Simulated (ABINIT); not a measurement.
Two runs on BaF2 (Frankdicksonite).

It takes space group Fm-3m (No. 225, cubic). Conventional cell: a = 6.200 Å, b = 6.200 Å, c = 6.200 Å, α = 90.00°, β = 90.00°, γ = 90.00°. Nearest to Ba lie 8 F at 2.68 Å. Nearest to F lie 4 Ba at 2.68 Å. Farther neighbours and most contacts between anions are not listed.

```
Ba F
1.0
     0.00000    3.10005    3.10005
     3.10005    0.00000    3.10005
     3.10005    3.10005    0.00000
Ba F
1 2
Cartesian
  0.0000 0.0000 0.0000
  1.5500 1.5500 1.5500
  4.6501 4.6501 4.6501
```

The cell and positions come from the Crystallography Open Database and are kept as given unless a step says otherwise. Spin-orbit coupling is left out unless a run names it.

The first (ABINIT, G0W0 on LDA, norm-conserving files, 4×4×4 mesh, 67 bands, screening to 106.1 eV, Godby-Needs plasmon pole) moved the gap on the mesh from 6.43 eV to 9.64 eV.

**Question.** What gap does the second give (ABINIT, evGW on LDA, norm-conserving files, 4×4×4 mesh, 67 bands, screening to 106.1 eV, Godby-Needs plasmon pole, carried to self-consistency)?

11.11 eV, that is +1.47 eV from the first. Updating W too weakens the screening and widens the gap further.

In the updated screening the q = 0 part is built from Kohn-Sham bands under a rigid shift, the other q from the quasiparticle levels.

The many-body steps are scalar-relativistic: spin-orbit coupling is not in them.

Measured cost of this study's runs, whether or not they are used above (ABINIT, LDA, BaF2, 3 atoms, cutoff 36 Ha), all on 4 MPI ranks of Arm Neoverse V2, shared host:

| run | k-mesh | bands | screening cutoff | frequencies | runs | wall time |
| --- | --- | --- | --- | --- | --- | --- |
| SCF | 6×6×6 | – | – | – | 1 | 9.7 s |
| states at fixed density | 4×4×4 | 73 | – | – | 1 | 13 s |
| screening | 4×4×4 | 67 | 3.9 Ha | plasmon pole | 1 | 14 s |
| G0W0 self-energy | 4×4×4 | 67 | 3.9 Ha | plasmon pole | 1 | 6.1 s |
| screening, one cycle | 4×4×4 | 67 | 3.9 Ha | plasmon pole | 8 | 4.5 to 12 s each |
| evGW self-energy, one cycle | 4×4×4 | 67 | 3.9 Ha | plasmon pole | 4 | 63 s each |

Each time is that of one step. Some steps read the files of earlier runs, which need not all be listed here.

[Paths, hosts, dates, memory and timing lines, banners, echoed tables and standing remarks are left out of the program output.]

[Logs are printed without paths, hosts, clocks, repeated set-up lines and the standing remarks that a program may print on its own settings, such as how far it seeks lower states.]

[Runs of the session that timed out or met a known fault of the program may be left out.]

[Hosts, paths, dates, database ids (printed as entryN), source tags and the programs' standing remarks are cut or masked in the printed files.]

[G0W0 gaps are taken among the corrected bands and points alone; a level outside them can change the order at an edge.]

[Where the unnamed code stands beside ABINIT at settings called matched, ABINIT's density can come from a denser mesh and the files from another edition; pairs whose starting gaps differed by over 0.03 eV were left out, so agreement reads better than it is.]
